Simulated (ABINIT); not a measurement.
# How slowly RPA converges: KIO3 (R3)

Aim: the RPA correlation energy of KIO3 (R3) as bands and response cutoff rise.

Main program and level: ABINIT 10.8.3; PBEsol and many-body steps on it, plane waves.

## Step 1: The starting structure

Symmetry: R3, No. 146, trigonal system. Conventional cell: a = 6.310 Å, b = 6.310 Å, c = 8.037 Å, α = 90.00°, β = 90.00°, γ = 120.00°. Nearest to K lie 12 O at 2.99 to 3.54 Å. Nearest to I lie 3 O at 1.84 Å. O has 2 I at 1.84 to 2.72 Å and 4 K at 2.99 to 3.54 Å nearest. Farther neighbours and most contacts between anions are not listed.

The cell and positions are those that the Materials Project relaxed with its own functionals (PBE, PBE+U or r2SCAN), kept fixed. Spin-orbit coupling is left out unless a step names it.

## Step 2: Empty states on the mesh, 2×2×2 mesh, 320 bands

This step: ABINIT 10.8.3; DFT, PBEsol, plane waves, norm-conserving pseudopotentials.

The sums over transitions need many empty states on a uniform mesh; this step solves for them.

The input, run.abi:

```
acell 3*1.0 Angstrom
rprim 
  3.155098949409 1.821597227778 2.678999402088
  -3.155098949409 1.821597227778 2.678999402088
  0.000000000000 -3.643194455506 2.678999402123
ntypat 3
znucl 19 53 8
natom 5
typat 1 2 3 3 3
xred 
  0.505789000000 0.505789000000 0.505789000000
  0.004742000000 0.004742000000 0.004742000000
  0.599984000000 0.035378000000 0.057337000000
  0.035378000000 0.057337000000 0.599984000000
  0.057337000000 0.599984000000 0.035378000000
pp_dirpath "pseudos"
pseudos "K.upf, I.upf, O.upf"
ecut 36
ngkpt 2 2 2
nshiftk 1
shiftk 0 0 0
kptopt 1
chksymbreak 0
iscf -2
irdden 1
istwfk *1
nband 320
nbdbuf 28
tolwfr 1e-09
nstep 60
prtvol 0
indata_prefix "in"
outdata_prefix "out"
tmpdata_prefix "tmp"
```

Launch:

```
$ OMP_NUM_THREADS=1 mpirun -n 4 abinit run.abi > log
```

Numbers of over 12 decimals in the logs are rounded to 6 here.

Log:

```text
.Version 10.8.3 of ABINIT. v10.8.2 released Aug 2026.

 Symmetries : space group R3 (#146); Bravais hR (rhombohedral)
[... echo of the input left out ...]
== DATASET  1 ==================================================================
-   mpi_nproc: 4, omp_nthreads: 1 (-1 if OMP is not activated)

--- !DatasetInfo
iteration_state: {dtset: 1, }
dimensions: {natom: 5, nkpt: 4, mband: 320, nsppol: 1, nspinor: 1, nspden: 1, mpw: 6433, }
cutoff_energies: {ecut:  36.0, pawecutdg:  -1.0, }
electrons: {nelect:   3.40000000E+01, charge:   0.00000000E+00, occopt:   1.00000000E+00, tsmear:   1.00000000E-02, }

 Real(R)+Recip(G) space primitive vectors, cartesian coordinates (Bohr,Bohr^-1):
 R(1)=  5.9622729  3.4423199  5.0625752  G(1)=  0.0838606  0.0484170  0.0658426
 R(2)= -5.9622729  3.4423199  5.0625752  G(2)= -0.0838606  0.0484170  0.0658426
 R(3)=  0.0000000 -6.8846397  5.0625752  G(3)=  0.0000000 -0.0968339  0.0658426
 Unit cell volume ucvol=  6.2342729E+02 bohr^3
 Angles (23,13,12)=  8.84851769E+01  8.84851769E+01  8.84851769E+01 degrees

 getcut: wavevector=  0.0000  0.0000  0.0000  ngfft=  48  48  48
         ecut(hartree)=     36.000   => boxcut(ratio)=   2.08007

--- Pseudopotential description ------------------------------------------------
- K Generated using ONCVPSP code by D. R. Hamann
- 19.00000   9.00000  180301                  znucl, zion, pspdat
12 -116133 2 -1 2250                          pspcod,pspxc,lmax,lloc,mmax
     nproj     2     2     2
  pspatm : epsatm=    8.32504554
         --- l  ekb(1:nproj) -->
             0   10.921326    0.816676
             1    4.431000    0.560368
             2   -3.384038   -1.043186
 pspatm: atomic psp has been read  and splines computed

- I Generated using ONCVPSP code by D. R. Hamann
- 53.00000   7.00000  180301                  znucl, zion, pspdat
12 -116133 2 -1 1182                          pspcod,pspxc,lmax,lloc,mmax
     nproj     2     2     2
  pspatm : epsatm=   18.14238455
         --- l  ekb(1:nproj) -->
[...]
pspatm: atomic psp has been read  and splines computed

- O Generated using ONCVPSP code by D. R. Hamann
-  8.00000   6.00000  180301                  znucl, zion, pspdat
12 -116133 2 -1 936                           pspcod,pspxc,lmax,lloc,mmax
     nproj     2     2     1
  pspatm : epsatm=    6.22910120
         --- l  ekb(1:nproj) -->
[...]
2   -1.335834
 pspatm: atomic psp has been read  and splines computed

--------------------------------------------------------------------------------

================================================================================
 prteigrs : about to open file out_EIG
 Non-SCF case, kpt    1 (  0.00000  0.00000  0.00000), residuals and eigenvalues=
  1.66E-10  8.46E-11  5.97E-11  1.30E-10  1.45E-10  1.68E-10  1.93E-10  1.01E-10
  1.51E-10  1.50E-10  1.50E-10  1.49E-10  3.14E-10  2.50E-10  1.31E-10  3.67E-10
  1.60E-10  1.04E-10  1.58E-10  2.95E-10  2.10E-10  5.91E-11  1.71E-10  8.32E-11
[...]
-9.5836E-01 -6.6457E-01 -5.5324E-01 -5.5324E-01 -3.5395E-01 -3.5329E-01
 -3.5329E-01 -2.8117E-01 -1.5651E-01 -1.5651E-01 -1.4885E-01  1.2361E-02
  1.2361E-02  2.2161E-02  2.2519E-02  2.2519E-02  3.1971E-02  2.5146E-01
[...]
4.4640E+00  4.4641E+00  4.4683E+00  4.4743E+00  4.4805E+00  4.4805E+00
  4.5032E+00  4.5034E+00  4.5217E+00  4.5224E+00  4.5303E+00  4.5378E+00
  4.5419E+00  4.5458E+00
 prteigrs : prtvol=0 or 1, do not print more k-points.

--- !ResultsGS
iteration_state: {dtset: 1, }
comment   : Summary of ground state results
lattice_vectors:
- [  5.9622729,   3.4423199,   5.0625752, ]
- [ -5.9622729,   3.4423199,   5.0625752, ]
- [  0.0000000,  -6.8846397,   5.0625752, ]
lattice_lengths: [   8.54564,    8.54564,    8.54564, ]
lattice_angles: [ 88.485,  88.485,  88.485, ] # degrees, (23, 13, 12)
lattice_volume:   6.2342729E+02
convergence: {deltae:  0.000E+00, res2:  0.000E+00, residm:  9.994E-10, diffor:  0.000E+00, }
etotal    :  -9.23210202E+01
entropy   :   0.00000000E+00
fermie    :   7.03256829E-02
cartesian_stress_tensor: null
pressure_GPa: null
xred      :
- [  5.0579E-01,   5.0579E-01,   5.0579E-01,  K]
- [  4.7420E-03,   4.7420E-03,   4.7420E-03,  I]
- [  5.9998E-01,   3.5378E-02,   5.7337E-02,  O]
- [  3.5378E-02,   5.7337E-02,   5.9998E-01,  O]
- [  5.7337E-02,   5.9998E-01,   3.5378E-02,  O]
cartesian_forces: null
force_length_stats: {min: null, max: null, mean: null, }

 Integrated electronic density in atomic spheres:
 ------------------------------------------------
 Atom  Sphere_radius  Integrated_density
[...]
================================================================================

 ----iterations are completed or convergence reached----

 Mean square residual over all n,k,spin=   33.424E-11; max=  99.943E-11
 reduced coordinates (array xred) for    5 atoms
[...]
0.035378000000      0.057337000000      0.599984000000
       0.057337000000      0.599984000000      0.035378000000

 cartesian coordinates (angstrom) at end:
    1      0.000000     2.529e-11     4.065025
    2     -0.000000     2.4e-13     0.038111
    3      1.781388     0.948484     1.855740
    4     -0.069283    -2.016969     1.855740
    5     -1.712105     1.068485     1.855740
 length scales=  1.889726125908  1.889726125908  1.889726125908 bohr
              =  1.000000000000  1.000000000000  1.000000000000 angstroms
 prteigrs : about to open file out_EIG
 Eigenvalues (hartree) for nkpt=   4  k points:
 kpt#   1, nband=320, wtk=  0.12500, kpt=  0.0000  0.0000  0.0000 (reduced coord)
[...]
4.43191    4.43932    4.46402    4.46407    4.46829    4.47433    4.48051    4.48054
   4.50321    4.50341    4.52168    4.52244    4.53032    4.53781    4.54186    4.54578
 prteigrs : prtvol=0 or 1, do not print more k-points.

== END DATASET(S) ==============================================================
================================================================================

 -outvars: echo values of variables after computation  --------
            nband         320
             nkpt           4
          spgroup         146
 [... the other variables as echoed above ...]

 Calculation completed.
```

The job ended after 4.1 min (4 MPI ranks of Intel Xeon Platinum 8259CL at 2.50GHz (Skylake/Cascade Lake), shared host; peak memory 0.56 GiB).

Numbers from this step:

- gap: 2.457 eV
- k of the valence top: 0.5, 0.5, 0.5
- k of the conduction bottom: 0.5, 0.5, 0.5
- least direct gap: 2.457 eV
- k points computed: 4
- lowest point of the top converged band, above the valence top: 111.3237 eV

On this mesh the gap is 2.457 eV.

The density comes from a self-consistent run that is not shown.

## Step 3: RPA energy: 2×2×2 mesh, 62 bands, screening to 43.5 eV

The RPA dielectric matrix is built and inverted for each q.

This step: RPA screening on PBEsol, plane waves, norm-conserving pseudopotentials.

run.abi, as its differences from that of step 2:

```diff
@@ -23,10 +23,15 @@
 chksymbreak 0
-iscf -2
-irdden 1
 istwfk *1
-nband 320
-nbdbuf 28
-tolwfr 1e-09
-nstep 60
-prtvol 0
+occopt 1
+irdwfk 1
+optdriver 3
+nband 62
+ecuteps 1.6
+inclvkb 2
+awtr 1
+symchi 1
+gwcalctyp 1
+nfreqre 0
+nfreqim 8
+gwrpacorr 1
 indata_prefix "in"
```

Log:

```text
.Version 10.8.3 of ABINIT. v10.8.2 released Aug 2026.

 Symmetries : space group R3 (#146); Bravais hR (rhombohedral)
[... echo of the input left out ...]
== DATASET  1 ==================================================================
-   mpi_nproc: 4, omp_nthreads: 1 (-1 if OMP is not activated)

--- !DatasetInfo
iteration_state: {dtset: 1, }
dimensions: {natom: 5, nkpt: 4, mband: 62, nsppol: 1, nspinor: 1, nspden: 1, mpw: 6433, }
cutoff_energies: {ecut:  36.0, pawecutdg:  -1.0, }
electrons: {nelect:   3.40000000E+01, charge:   0.00000000E+00, occopt:   1.00000000E+00, tsmear:   1.00000000E-02, }

 SCREENING: Calculation of the susceptibility and dielectric matrices

 Based on a program developped by R.W. Godby, V. Olevano, G. Onida, and L. Reining.
 Incorporated in ABINIT by V. Olevano, G.-M. Rignanese, and M. Torrent.
.Using double precision arithmetic ; gwpc =  8

[... cell and pseudopotentials left out ...]
--------------------------------------------------------------------------------

 ==== K-mesh for the wavefunctions ====
 Number of points in the irreducible wedge :     4
[... list of points left out ...]
 Together with  3 symmetry operations and time-reversal symmetry
 yields     8 points in the full Brillouin Zone.

 ==== Q-mesh for the screening function ====
 Number of points in the irreducible wedge :     4
[... list of points left out ...]
 Together with  3 symmetry operations and time-reversal symmetry
 yields     8 points in the full Brillouin Zone.

 setmesh: FFT mesh size selected  =    27x   27x   27
          total number of points  =        19683

 vcoul_init : cutoff-mode = AUXILIARY_FUNCTION
 q-points for optical limit:   1
     1)      0.000010    0.000020    0.000030

- screening: taking advantage of time-reversal symmetry
- Maximum band index for partially occupied states nbvw = 17
- Remaining bands to be divided among processors   nbcw = 45
- Number of bands treated by each node ~11

 Number of electrons calculated from density =   34.0000; Expected =   34.0000
 average of density, n =  0.054537
 r_s =    1.6358
 omega_plasma =   22.5269 [eV]

 calculating chi0 at frequencies [eV] :
  1    0.000000E+00    0.000000E+00
  2    0.000000E+00    1.343289E+03
  3    0.000000E+00    2.404413E+02
[...]
8    0.000000E+00    3.079585E+00
  9    0.000000E+00    5.512287E-01

--------------------------------------------------------------------------------
  q-point number  1        q = ( 0.000000, 0.000000, 0.000000) [r.l.u.]
--------------------------------------------------------------------------------
[... chi0 elements left out ...]
  [... further frequencies ...]

 For q-point:  0.000010 0.000020 0.000030
  dielectric constant =   4.3574
  dielectric constant without local fields =   5.0559

  Average fulfillment of the sum rule on Im[epsilon] for q-point    1 :     45.37  [%]
[... wings left out ...]
  q-point number  2        q = ( 0.500000, 0.000000, 0.000000) [r.l.u.]
--------------------------------------------------------------------------------
[... chi0 elements left out ...]
  [... further frequencies ...]

  Average fulfillment of the sum rule on Im[epsilon] for q-point    2 :     54.93  [%]

 [... 2 further q-points ...]
```

Elapsed: 14 s, on 4 MPI ranks; peak memory 0.61 GiB; 55 s of CPU time.

Numbers from this step:

* ε∞ with local fields, on this mesh, along the program's q direction: 4.357
* the same without local fields: 5.056
* plasma frequency: 22.53 eV
* plane waves in the screening matrix: 63
* RPA correlation energy: -15.48 eV

Local fields lower ε∞ by 14 %. On a Γ-centred mesh this coarse the value itself is usually too large, while a short band sum pulls it down.

## Step 4: RPA energy: 2×2×2 mesh, 114 bands, screening to 70.7 eV

run.abi, as its differences from that of step 3:

```diff
@@ -27,4 +27,4 @@
 optdriver 3
-nband 62
-ecuteps 1.6
+nband 114
+ecuteps 2.6
 inclvkb 2
```

Log:

```text
.Version 10.8.3 of ABINIT. v10.8.2 released Aug 2026.

 Symmetries : space group R3 (#146); Bravais hR (rhombohedral)
[... echo of the input left out ...]
== DATASET  1 ==================================================================
-   mpi_nproc: 4, omp_nthreads: 1 (-1 if OMP is not activated)

--- !DatasetInfo
iteration_state: {dtset: 1, }
dimensions: {natom: 5, nkpt: 4, mband: 114, nsppol: 1, nspinor: 1, nspden: 1, mpw: 6433, }
cutoff_energies: {ecut:  36.0, pawecutdg:  -1.0, }
electrons: {nelect:   3.40000000E+01, charge:   0.00000000E+00, occopt:   1.00000000E+00, tsmear:   1.00000000E-02, }

 SCREENING: Calculation of the susceptibility and dielectric matrices

 Based on a program developped by R.W. Godby, V. Olevano, G. Onida, and L. Reining.
 Incorporated in ABINIT by V. Olevano, G.-M. Rignanese, and M. Torrent.
.Using double precision arithmetic ; gwpc =  8

[... cell and pseudopotentials left out ...]
--------------------------------------------------------------------------------

 ==== K-mesh for the wavefunctions ====
 Number of points in the irreducible wedge :     4
[...]
- Number of bands treated by each node ~24

 Number of electrons calculated from density =   34.0000; Expected =   34.0000
 average of density, n =  0.054537
 r_s =    1.6358
 omega_plasma =   22.5269 [eV]

 calculating chi0 at frequencies [eV] :
  1    0.000000E+00    0.000000E+00
  2    0.000000E+00    1.343289E+03
  3    0.000000E+00    2.404413E+02
[...]
8    0.000000E+00    3.079585E+00
  9    0.000000E+00    5.512287E-01

--------------------------------------------------------------------------------
  q-point number  1        q = ( 0.000000, 0.000000, 0.000000) [r.l.u.]
--------------------------------------------------------------------------------
[... chi0 elements left out ...]
  [... further frequencies ...]

 For q-point:  0.000010 0.000020 0.000030
  dielectric constant =   4.3421
  dielectric constant without local fields =   5.0846

  Average fulfillment of the sum rule on Im[epsilon] for q-point    1 :     63.33  [%]
[... wings left out ...]
  q-point number  2        q = ( 0.500000, 0.000000, 0.000000) [r.l.u.]
--------------------------------------------------------------------------------
[... chi0 elements left out ...]
  [... further frequencies ...]

  Average fulfillment of the sum rule on Im[epsilon] for q-point    2 :     69.60  [%]

 [... 2 further q-points ...]
```

Elapsed: 24 s, on 4 MPI ranks; peak memory 0.77 GiB.

This step gave:

- ε∞ with local fields, on this mesh, along the program's q direction: 4.342
- the same without local fields: 5.085
- plasma frequency: 22.53 eV
- plane waves in the screening matrix: 123
- RPA correlation energy: -25.02 eV

[end of part 1 of 2]

[Paths, hosts, dates, memory and timing lines, banners, echoed tables and standing remarks are left out of the program output.]

[Logs are printed without paths, hosts, clocks, repeated set-up lines and the standing remarks that a program may print on its own settings, such as how far it seeks lower states.]

[Runs of the session that timed out or met a known fault of the program may be left out.]

[Hosts, paths, dates, database ids (printed as entryN), source tags and the programs' standing remarks are cut or masked in the printed files.]

[G0W0 gaps are taken among the corrected bands and points alone; a level outside them can change the order at an edge.]

[Where the unnamed code stands beside ABINIT at settings called matched, ABINIT's density can come from a denser mesh and the files from another edition; pairs whose starting gaps differed by over 0.03 eV were left out, so agreement reads better than it is.]
